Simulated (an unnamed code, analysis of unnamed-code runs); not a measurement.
# A hop of O in SnO2 (P4_2/mnm), charge 0, part 3 of 4

Aim: the barrier of one jump in SnO2 (P4_2/mnm) at charge 0: V_O hop (2.6 Å). The model is a cell of 72 host atoms with 1 O taken out; O is the atom that moves.

unnamed code; plane-wave PAW DFT, PBEsol; nudged elastic band between two relaxed defect structures; PAW set soft_1.

So far: The starting structure; Relaxation of the start point, charge 0; Relaxation of the end point, charge 0; Nudged elastic band, charge 0.

## (4) Nudged elastic band, charge 0 (continued)

Track of the atom that was set to move:

```csv
image,x (Å),y (Å),z (Å),nearest neighbour,distance (Å)
0,5.694,3.841,4.822,Sn,2.076
1,5.402,4.065,4.822,Sn,1.986
2,5.059,4.368,4.822,Sn,1.891
3,4.699,4.697,4.822,Sn,1.858
4,4.37,5.058,4.822,Sn,1.891
5,4.067,5.401,4.822,Sn,1.986
6,3.842,5.692,4.822,Sn,2.073
```

The band met its tolerance of 0.04 eV/Å after 6 iterations, with image 3 on top (the start counts as 0). O44, which moves farthest between the ends, has 3 Sn at 2.08 Å nearest at the start and 2 Sn at 1.86 Å at the top.

## (5) Single point at the start point, PBEsol, denser k-mesh

Three single points on a mesh of more k-points (start, top, end) test the sampling. The start is shown; top and end are run alike.

This step: plane-wave PAW DFT, PBEsol; single point of a defect supercell on a structure of the PBEsol path; PAW set soft_1.

Contents of q0.start.mesh/input.yaml:

```yaml
crystal:
  lattice:
    - [9.53562392, 0.0, 0.0]
    - [0.0, 9.53562392, 0.0]
    - [0.0, 0.0, 9.63570775]
  atoms:
    - { symbol: Sn, position: [0.24959344, 0.24978527, 0.16703849] }
    - { symbol: Sn, position: [0.00020798, -0.0003495, 0.00041787] }
[... 4 atom lines left out ...]
    - { symbol: Sn, position: [0.2484937, 0.24748536, 0.5004827] }
[... 4 atom lines left out ...]
    - { symbol: O, position: [0.3439942, 0.34771207, 0.33532626] }
[... 5 atom lines left out ...]
    - { symbol: O, position: [0.34381681, 0.34855934, 0.66561574] }
[... 6 atom lines left out ...]
    - { symbol: Sn, position: [0.24979482, 0.7500602, 0.50037051] }
[... 12 atom lines left out ...]
    - { symbol: O, position: [0.59571861, 0.40427314, 0.16991399] }
[... 3 atom lines left out ...]
    - { symbol: Sn, position: [0.75100229, 0.24886833, 0.50042391] }
[... 1 atom line left out ...]
    - { symbol: O, position: [0.59714124, 0.40282293, 0.5004478] }
[... 15 atom lines left out ...]
    - { symbol: Sn, position: [0.75237666, 0.75135953, 0.50030993] }
    - { symbol: Sn, position: [0.4975306, 0.50210739, 0.3355392] }
[... 2 atom lines left out ...]
    - { symbol: O, position: [0.65137367, 0.65608227, 0.33517761] }
[... 2 atom lines left out ...]
    - { symbol: Sn, position: [0.49811767, 0.50199164, 0.66555472] }
[... 2 atom lines left out ...]
    - { symbol: O, position: [0.65202112, 0.65588411, 0.66547894] }
    - { symbol: O, position: [0.84797322, 0.84713138, 0.66740877] }
basis:
  ecutwfc: 420
  xc_grid: 2
hamiltonian:
  xc: pbesol
  pseudopotentials: { kind: paw, paw: { folder: soft_1 }, xc_functional: pbe }
kpoints:
  mp_grid: { grid: [2, 2, 2], shift: [0.5, 0.5, 0.5] }
scf:
  occupations: { method: fixed }
  max_iter: 120
output:
  forces: true
  eigenvalues: true
checkpoint:
  write: "../q0.start.mesh.run"
  compress: false
  write_wavefunctions: false
  write_every: 100000
```

The run is started by

```sh
$ dft run input.yaml --threads 4 --pin off --max-ram 8478MiB --backend cpu --events-out ev --progress --plain --runs-dir out
```

Numbers of over 12 decimals in the logs are rounded to 6 here.

Output:

```text
[...]
Crystal: 71 atoms, lattice volume = 876.157 Å³
Basis set: ecut = 420 eV, 17081 PW (Γ), exchange–correlation on 128×128×144 points (8 copies of the dense FFT grid, shifted against one another)
Bands: 380, of which v1, the nominal top of the filled ones, is band 309 counted from 1 (308 counted from 0)
Symmetry: 1 space group operations
[...]
k-points: 4 of 8 (time reversal used)
[...]
SCF iter   1: F=—  HF=-169163.139848 eV  |F-HF|=—  |Δ(HF+E_count)|=         —  Δρ=6.73e-2  dr2=2.96e1  ethr=3.10e-3  ⟨swp⟩=4.0  Hψ=5782  notcnv=0  defer=274
[...]
SCF iter   3: F=—  HF=-169156.650061 eV  |F-HF|=—  |Δ(HF+E_count)|=   7.40e-1  Δρ=1.01e-2  dr2=8.56e-1  ethr=8.81e-4  ⟨swp⟩=3.0  Hψ=2508  notcnv=0  defer=186
[...]
--- Forces (eV/Å), atoms counted from 1 ---
  atom   1  Sn    -0.00610803    -0.00764564    -0.02417549
  atom   2  Sn     0.00134370    -0.00062272    -0.00007037
  [... 9 atoms left out ...]
  atom  12  O     -0.00001462     0.03183239    -0.00233711
  [... 5 atoms left out ...]
  atom  18  O     -0.02188407    -0.02286615    -0.01543408
  [... 6 atoms left out ...]
  atom  25  Sn    -0.03790677     0.03782474     0.00056423
  [... 16 atoms left out ...]
  atom  42  Sn    -0.02237433     0.01915006     0.00161234
  [... 1 atom left out ...]
  atom  44  O      0.03039703    -0.03256680    -0.00180890
  [... 15 atoms left out ...]
  atom  60  Sn    -0.00094110     0.00264744    -0.01900659
  atom  61  Sn     0.01860396    -0.00129332    -0.00218406
  [... 2 atoms left out ...]
  atom  64  O      0.01855113     0.02104156     0.01668351
  [... 2 atoms left out ...]
  atom  67  Sn    -0.00700555    -0.01359194     0.00000696
  [... 2 atoms left out ...]
  atom  70  O     -0.02698229     0.00240657     0.00311473
  [... 1 atom left out ...]
  max |Σ_I F_I| component: 4.23e-6 eV/Å
--- Band table (eV) ---
[...]
[... further k-points left out ...]
[key lines of the parts left out:]
SCF converged after 12 iterations
Free energy (F): -169156.584562 eV
Fermi energy:    10.049101 eV
```

It took 92 s on 4 threads of Arm Neoverse V1, shared host; peak memory 5.4 GiB; 6.1 min of CPU time.

This step gave:

```yaml
free_energy: -169156.5846 eV
```

## (6) Barrier from single points, PBEsol, denser k-mesh

Analysis of the runs above: barrier from PBEsol single points on the PBEsol path; PAW set soft_1.

It gives:

- barrier forward: 2.104 eV
- barrier backward: 2.105 eV
- end less start: -3.46e-4 eV

This gives 2.104 eV against the band's 2.099 eV (backward 2.105 against 2.100 eV). This mesh holds only the band's own point and its sign variants, so it tests the average over those and no finer sampling.

## (7) Single point at the start point, LDA

Three single points with LDA show how much the barrier depends on that choice; lattice and path are kept. The start is shown; top and end are run alike.

This step: plane-wave PAW DFT, LDA; single point of a defect supercell on a structure of the PBEsol path; PAW set soft_1.

q0.start.lda/input.yaml, as its differences from q0.start.mesh/input.yaml of step 5:

```diff
@@ -36,6 +36,6 @@
 hamiltonian:
-  xc: pbesol
+  xc: lda
   pseudopotentials: { kind: paw, paw: { folder: soft_1 }, xc_functional: pbe }
 kpoints:
-  mp_grid: { grid: [2, 2, 2], shift: [0.5, 0.5, 0.5] }
+  mp_grid: { grid: [1, 1, 1], shift: [0.25, 0.25, 0.25] }
 scf:
@@ -47,3 +47,3 @@
 checkpoint:
-  write: "../q0.start.mesh.run"
+  write: "../q0.start.lda.run"
   compress: false
```

Output:

```text
[...]
Crystal: 71 atoms, lattice volume = 876.157 Å³
Basis set: ecut = 420 eV, 17081 PW (Γ), exchange–correlation on 128×128×144 points (8 copies of the dense FFT grid, shifted against one another)
Bands: 380, of which v1, the nominal top of the filled ones, is band 309 counted from 1 (308 counted from 0)
Symmetry: 1 space group operations
[...]
k-points: 1
[...]
SCF iter   1: F=—  HF=-167217.050246 eV  |F-HF|=—  |Δ(HF+E_count)|=         —  Δρ=6.52e-2  dr2=2.80e1  ethr=3.10e-3  ⟨swp⟩=4.0  Hψ=1308  notcnv=0  defer=68
[...]
SCF iter  11: F=-167209.330104 eV  HF=-167209.330104 eV  |F-HF|=4.39e-9  |Δ(HF+E_count)|=   4.18e-8  Δρ=1.73e-6  dr2=2.62e-8  ethr=1.62e-11  ⟨swp⟩=13.0  Hψ=1786  notcnv=0
SCF 1 converged in 11 iterations: F = -167209.330104 eV  dr2 = 2.62e-8
[...]
SCF converged after 11 iterations
Free energy (F): -167209.330104 eV
[...]
Internal energy: -167209.330104 eV  (E = F + TS)
E sigma→0 (E₀):  -167209.330104 eV
Fermi energy:    9.792641 eV
[...]
--- Forces (eV/Å), atoms counted from 1 ---
  atom   1  Sn    -0.00530070    -0.00362306    -0.00915134
  atom   2  Sn    -0.00243852     0.00311348    -0.00009779
  [... 9 atoms left out ...]
  atom  12  O     -0.04017767    -0.04563355     0.00219945
  [... 5 atoms left out ...]
  atom  18  O     -0.04058354    -0.04881933    -0.00082747
  [... 6 atoms left out ...]
  atom  25  Sn    -0.19459622     0.19454643     0.00046813
  [... 16 atoms left out ...]
  atom  42  Sn    -0.00165774    -0.00144316     0.00152664
  [... 1 atom left out ...]
  atom  44  O     -0.03184381     0.02939602    -0.00079112
  [... 15 atoms left out ...]
  atom  60  Sn     0.00654120     0.00966719    -0.00041635
  atom  61  Sn     0.11906683    -0.11880294    -0.18185570
  [... 2 atoms left out ...]
  atom  64  O      0.04482636     0.04048402     0.00218582
  [... 2 atoms left out ...]
  atom  67  Sn     0.11064829    -0.11394558     0.17948032
  [... 2 atoms left out ...]
  atom  70  O      0.05002517     0.04151765    -0.00107586
  [... 1 atom left out ...]
  max |Σ_I F_I| component: 3.78e-6 eV/Å
--- Band table (eV) ---
[...]
```

The job ended after 25 s (4 threads; peak memory 1.8 GiB).

Numbers from this step:

```
free energy : -167209.3301 eV
```

## (8) Barrier from single points, LDA

Analysis of the runs above: barrier from LDA single points on the PBEsol path; PAW set soft_1.

It gives:

* barrier forward: 1.833 eV
* barrier backward: 1.834 eV
* end less start: -7.46e-4 eV

This gives 1.833 eV against the band's 2.099 eV.

## (9) Single point at the start point, r2SCAN

Three single points with a meta-GGA, at its higher cutoff of 500 eV, show what it does to the barrier on the path found. The start is shown; top and end are run alike.

This step: plane-wave PAW DFT, r2SCAN; single point of a defect supercell on a structure of the PBEsol path; PAW set soft_1.

q0.start.r2scan/input.yaml, as its differences from q0.start.lda/input.yaml of step 7:

```diff
@@ -33,7 +33,7 @@
 basis:
-  ecutwfc: 420
+  ecutwfc: 500
   xc_grid: 2
 hamiltonian:
-  xc: lda
-  pseudopotentials: { kind: paw, paw: { folder: soft_1 }, xc_functional: pbe }
+  xc: r2scan
+  pseudopotentials: { kind: paw, paw: { folder: soft_1 } }
 kpoints:
@@ -47,3 +47,3 @@
 checkpoint:
-  write: "../q0.start.lda.run"
+  write: "../q0.start.r2scan.run"
   compress: false
```

Output:

```text
[...]
Crystal: 71 atoms, lattice volume = 876.157 Å³
Basis set: ecut = 500 eV, 22255 PW (Γ), exchange–correlation on 144×144×144 points (8 copies of the dense FFT grid, shifted against one another)
Bands: 380, of which v1, the nominal top of the filled ones, is band 309 counted from 1 (308 counted from 0)
Symmetry: 1 space group operations
[...]
k-points: 1
[...]
SCF iter   1: F=—  HF=-171662.625904 eV  |F-HF|=—  |Δ(HF+E_count)|=         —  Δρ=8.03e-2  dr2=4.54e1  dr2_τ=5.76e0  ethr=3.10e-3  ⟨swp⟩=4.0  Hψ=1287  notcnv=0  defer=68
[...]
SCF iter  10: F=-171660.214412 eV  HF=-171660.214412 eV  |F-HF|=1.75e-8  |Δ(HF+E_count)|=   1.08e-7  Δρ=2.81e-6  dr2=4.96e-8  dr2_τ=6.30e-9  ethr=1.62e-11  ⟨swp⟩=15.0  Hψ=1907  notcnv=0
SCF 1 converged in 10 iterations: F = -171660.214412 eV  dr2 = 4.96e-8
[...]
SCF converged after 10 iterations
Free energy (F): -171660.214412 eV
[...]
Internal energy: -171660.214412 eV  (E = F + TS)
E sigma→0 (E₀):  -171660.214412 eV
Fermi energy:    10.107598 eV
[...]
--- Forces (eV/Å), atoms counted from 1 ---
  atom   1  Sn     0.02680052     0.02693268     0.03175662
  atom   2  Sn     0.00774338    -0.00698704    -0.00007554
  [... 9 atoms left out ...]
  atom  12  O     -0.02012507    -0.07298460    -0.06067275
  [... 5 atoms left out ...]
  atom  18  O     -0.02480407    -0.09114613     0.05419690
  [... 6 atoms left out ...]
  atom  25  Sn     0.15086482    -0.15100713    -0.00013490
  [... 16 atoms left out ...]
  atom  42  Sn    -0.08427365     0.08099324     0.00140903
  [... 1 atom left out ...]
  atom  44  O      0.16192528    -0.16457742    -0.00074365
  [... 15 atoms left out ...]
  atom  60  Sn    -0.07124402    -0.04316592    -0.00523416
  atom  61  Sn    -0.09815400     0.10316603     0.21817190
  [... 2 atoms left out ...]
  atom  64  O      0.08719419     0.02509858    -0.05287854
  [... 2 atoms left out ...]
  atom  67  Sn    -0.11090684     0.10253481    -0.21928757
  [... 2 atoms left out ...]
  atom  70  O      0.07711321     0.02136605     0.06169078
  [... 1 atom left out ...]
  max |Σ_I F_I| component: 1.40e-3 eV/Å
--- Band table (eV) ---
[...]
```

Run time: 35 s. Hardware: 4 threads; peak memory 2.4 GiB.

Numbers from this step:

```yaml
free_energy: -171660.2144 eV
```

## (10) Barrier from single points, r2SCAN

Analysis of the runs above: barrier from r2SCAN single points on the PBEsol path; PAW set soft_1.

It gives:

| Item | Value |
| --- | --- |
| barrier forward | 2.609 eV |
| barrier backward | 2.608 eV |
| end less start | 6.47e-4 eV |

This gives 2.609 eV against the band's 2.099 eV.

[end of part 3 of 4]

[Logs are printed without paths, hosts, clocks, repeated set-up lines and the standing remarks that a program may print on its own settings, such as how far it seeks lower states.]

[Hosts, paths, dates, database ids (printed as entryN), source tags and the programs' standing remarks are cut or masked in the printed files.]
